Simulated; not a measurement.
NbS2Cl2 (layers cut from the bulk crystal), computed twice by G0W0.

The cell holds 10 atoms: 4 S, 4 Cl and 2 Nb. Its edges and angles: a = 6.356 Å, b = 6.238 Å, c = 31.300 Å, α = 90.0°, β = 90.0°, γ = 119.4°. It derives from NbS2Cl2. Vacuum lies along c.

```xyz
10
Lattice="6.3564 0.0184 0.0000 -3.0769 5.4266 0.0000 0.0000 0.0000 31.3000" Properties=species:S:1:pos:R:3
S     5.8914    0.8386   13.6155
Cl    2.5666    0.1175   14.2016
Cl    1.8609    3.3029   14.2016
S     5.0742    2.2797   14.7764
Nb    1.6490    5.4086   15.6500
Nb    0.8684    1.3804   15.6500
S     3.7996    4.5278   16.5236
Cl    0.6566    3.4861   17.0984
Cl    3.0277    1.2449   17.0984
S     6.0593    0.5423   17.6845
```

The structure was relaxed with PBE-D3(BJ). The runs that relaxed it are not among those shown.

The first (start PBE, 3×3×1 mesh, 868 empty bands, screening to 50 eV, PAW set soft_1 files; 4 threads of Arm Neoverse V1, shared host) gave, on its mesh: starting gap 1.70 eV, G0W0 gap 3.33 eV, mean of 1 + 4πα/V (set by the cell height) 1.68, 9.1 min.

The second gave: starting gap 1.70 eV, G0W0 gap 3.28 eV, mean of 1 + 4πα/V (set by the cell height) 1.68, 2.2 min.

What was changed in the input? Choose among start, files, mesh, bands and cutoff, frequency model or another key.

Changed: empty bands from 868 to 363 and screening cutoff (eV) from 50.0 to 28. The starting gap stayed, which rules out the functional and points to the GW step. Other changes could give like numbers; this is the one that was made.

Limits: not at the basis limit; coarse mesh for a sheet; no spin-orbit coupling.

[Paths, hosts, dates, memory and timing lines, banners, echoed tables and standing remarks are left out of the program output.]

[Logs are printed without paths, hosts, clocks, repeated set-up lines and the standing remarks that a program may print on its own settings, such as how far it seeks lower states.]

[Runs of the session that timed out or met a known fault of the program may be left out.]

[Cells called generated may have been cut or substituted from an entry of the Crystallography Open Database or the Materials Project.]

[Hosts, paths, dates, database ids (printed as entryN), source tags and the programs' standing remarks are cut or masked in the printed files.]
